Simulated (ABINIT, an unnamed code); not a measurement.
# KF (Carobbiite): Bethe-Salpeter spectra with ABINIT, part 2 of 2

How far does the k mesh set the exciton binding of KF (Carobbiite)?

ABINIT 10.8.3.22 (patched build) and the unnamed code; LDA and many-body steps on it, plane waves. Known limits of the many-body steps: not at the basis limit; coarse k mesh; bindings not settled in the k mesh.

So far. Step 9 (Dielectric constant by perturbation theory): The field response gives a mean ε∞ of 2.02, which the model screening below takes as its input. Step 11 (Empty states on the mesh, 6×6×6 mesh, 22 bands): On this mesh the gap is 5.881 eV.

## (13) Empty states on the mesh, 8×8×8 mesh, 22 bands

This step: DFT, LDA, plane waves, norm-conserving pseudopotentials.

Input file run.abi:

```
acell 3*1.0 Angstrom
rprim 
  0.000000000000 2.671850000000 2.671850000000
  2.671850000000 0.000000000000 2.671850000000
  2.671850000000 2.671850000000 0.000000000000
ntypat 2
znucl 19 9
natom 2
typat 1 2
xred 
  0.000000000000 0.000000000000 0.000000000000
  0.500000000000 0.500000000000 0.500000000000
pp_dirpath "pseudos"
pseudos "K.upf, F.upf"
ecut 36
ngkpt 8 8 8
nshiftk 1
shiftk 0.11 0.21 0.31
kptopt 3
chksymbreak 0
iscf -2
irdden 1
istwfk *1
nband 22
nbdbuf 4
tolwfr 1e-09
nstep 60
prtvol 0
indata_prefix "in"
outdata_prefix "out"
tmpdata_prefix "tmp"
```

Run with:

```console
$ abinit run.abi > log
```

This step gave:

```yaml
gap: 5.855 eV
k_of_the_valence_top: 0.0138, 0.0263, 0.0388
k_of_the_conduction_bottom: 0.0138, 0.0263, 0.0388
least_direct_gap: 5.855 eV
k_points_computed: 512
lowest_point_of_the_top_converged_band_above_the_valence_top: 19.85 eV
```

On this mesh the gap is 5.855 eV.

## (14) Denser, shifted k mesh (8×8×8)

This step: Bethe-Salpeter equation on LDA with a scissors shift, plane waves, norm-conserving pseudopotentials.

run.abi: that of step 13 with these lines changed.

```diff
@@ -20,10 +20,23 @@
 chksymbreak 0
-iscf -2
+istwfk *1
+occopt 1
+irdwfk 1
+optdriver 99
+bs_calctype 1
+mbpt_sciss 4.138 eV
+bs_loband 6
+nband 12
+bs_exchange_term 1
+bs_coulomb_term 21
+bs_coupling 0
+bs_algorithm 2
+bs_freq_mesh 0 16 0.1 eV
+zcut 0.15 eV
+ecuteps 3
+ecutwfn 18
+inclvkb 2
+mdf_epsinf 2.02
 irdden 1
-istwfk *1
-nband 22
-nbdbuf 4
-tolwfr 1e-09
-nstep 60
-prtvol 0
+bs_haydock_niter 300
+bs_haydock_tol -0.02 0
 indata_prefix "in"
```

Run with:

```console
$ abinit run.abi > log
```

This step gave:

```yaml
direct_gap_of_the_transition_levels: 9.994 eV
transitions_in_the_window: 6144
coulomb_term_of_one_mesh_cell: 0.7500 eV
```

## (15) First band above the last

run.abi: that of step 14 with these lines changed.

```diff
@@ -15,6 +15,6 @@
 ecut 36
-ngkpt 8 8 8
+ngkpt 4 4 4
 nshiftk 1
-shiftk 0.11 0.21 0.31
-kptopt 3
+shiftk 0 0 0
+kptopt 1
 chksymbreak 0
@@ -26,17 +26,14 @@
 mbpt_sciss 4.138 eV
-bs_loband 6
-nband 12
+bs_loband 11
+nband 10
 bs_exchange_term 1
-bs_coulomb_term 21
+bs_coulomb_term 11
 bs_coupling 0
-bs_algorithm 2
-bs_freq_mesh 0 16 0.1 eV
+bs_algorithm 1
+bs_freq_mesh 0 13 0.1 eV
 zcut 0.15 eV
-ecuteps 3
+ecuteps 3.6
 ecutwfn 18
 inclvkb 2
-mdf_epsinf 2.02
-irdden 1
-bs_haydock_niter 300
-bs_haydock_tol -0.02 0
+irdscr 1
 indata_prefix "in"
```

Run with:

```console
$ abinit run.abi > log
```

The run stopped with an error.

The program's words: Wrong number of transitions: my_hsize= 0

The fault put into this input: a window without a filled band.

## (16) The runs together

```
                                   run   mesh  transitions  broadening (eV)  direct gap (eV)  lowest state (eV)  binding (eV)  mesh cell's term (eV)  tallest peak (eV)  height
                              excitons  4×4×4          768             0.15            9.960              8.172         1.788                  1.559               8.20    2.85
            triplet (no exchange term)  4×4×4          384             0.15            9.960              8.159         1.801                  1.559                  -       -
                   beyond Tamm-Dancoff  4×4×4          384             0.15            9.960              8.190         1.770                  1.559               8.20    2.53
RPA with local fields (no direct term)  4×4×4          768             0.15            9.960                  -             -                      -              14.00    2.52
                       model screening  4×4×4          768             0.15            9.960                  -             -                  1.500               9.40    2.74
        denser, shifted k mesh (6×6×6)  6×6×6         2592             0.15           10.020                  -             -                  1.000               8.40    4.71
        denser, shifted k mesh (8×8×8)  8×8×8         6144             0.15            9.994                  -             -                  0.750               8.40    4.78
```

## (17) Summary of results

```yaml
excitons: lowest state 8.172 eV (not settled in the k mesh)
triplet_no_exchange_term: lowest state 8.159 eV (not settled in the k mesh)
beyond_tamm_dancoff: lowest state 8.190 eV (not settled in the k mesh)
rpa_with_local_fields_no_direct_term: tallest peak 14.0 eV
model_screening: tallest peak 9.4 eV
denser_shifted_k_mesh_6x6x6: tallest peak 8.4 eV
denser_shifted_k_mesh_8x8x8: tallest peak 8.4 eV
```

What this shows: On the 4×4×4 mesh the lowest exciton lies at 8.172 eV, 1.788 eV below the direct gap; one cell of the mesh carries a screened Coulomb term of 1.56 eV, so this binding is not shown settled. Triplet (no exchange term), against «excitons (4×4×4)»: the lowest state moves by −0.014 eV (keys changed: nband, bs_exchange_term and bs_freq_mesh). Triplets are dark. Beyond Tamm-Dancoff, against «excitons (4×4×4)»: the lowest state moves by +0.018 eV (keys changed: nband, bs_coupling and bs_freq_mesh). RPA with local fields (no direct term), against «excitons (4×4×4)»: the tallest peak goes from 8.20 eV to 14.00 eV (keys changed: bs_coulomb_term, bs_algorithm, bs_haydock_niter and bs_haydock_tol). Model screening, against «excitons (4×4×4)»: the tallest peak goes from 8.20 eV to 9.40 eV (keys changed: bs_coulomb_term, bs_algorithm, irdscr, mdf_epsinf, irdden, bs_haydock_niter and bs_haydock_tol). Denser, shifted k mesh (6×6×6), against «model screening (4×4×4)»: the tallest peak goes from 9.40 eV to 8.40 eV (keys changed: ngkpt, shiftk, kptopt and ecuteps). Denser, shifted k mesh (8×8×8), against «denser, shifted k mesh (6×6×6)»: the tallest peak stays (keys changed: ngkpt). For «beyond Tamm-Dancoff» the program prints the energy to 0.01 eV alone, so further digits and smaller shifts mean nothing. A rigid shift treats all transitions alike. In the G0W0 table the openings from the upper filled bands to the empty bands at the same k run from +4.14 to +5.50 eV (median +5.50), where the shift is +4.14 eV, so peaks stand off by such differences. Lines within a few meV of each other can be one level split by numerical noise, or distinct levels. Screening is static and electronic alone, and only transitions inside the band window count. The 4×4×4 mesh is coarse for this cell, which bears on the long-range parts of exchange and screening.

[Paths, hosts, dates, memory and timing lines, banners, echoed tables and standing remarks are left out of the program output.]

[Logs are printed without paths, hosts, clocks, repeated set-up lines and the standing remarks that a program may print on its own settings, such as how far it seeks lower states.]

[Runs of the session that timed out or met a known fault of the program may be left out.]

[Hosts, paths, dates, database ids (printed as entryN), source tags and the programs' standing remarks are cut or masked in the printed files.]

[G0W0 gaps are taken among the corrected bands and points alone; a level outside them can change the order at an edge.]

[Where the unnamed code stands beside ABINIT at settings called matched, ABINIT's density can come from a denser mesh and the files from another edition; pairs whose starting gaps differed by over 0.03 eV were left out, so agreement reads better than it is.]
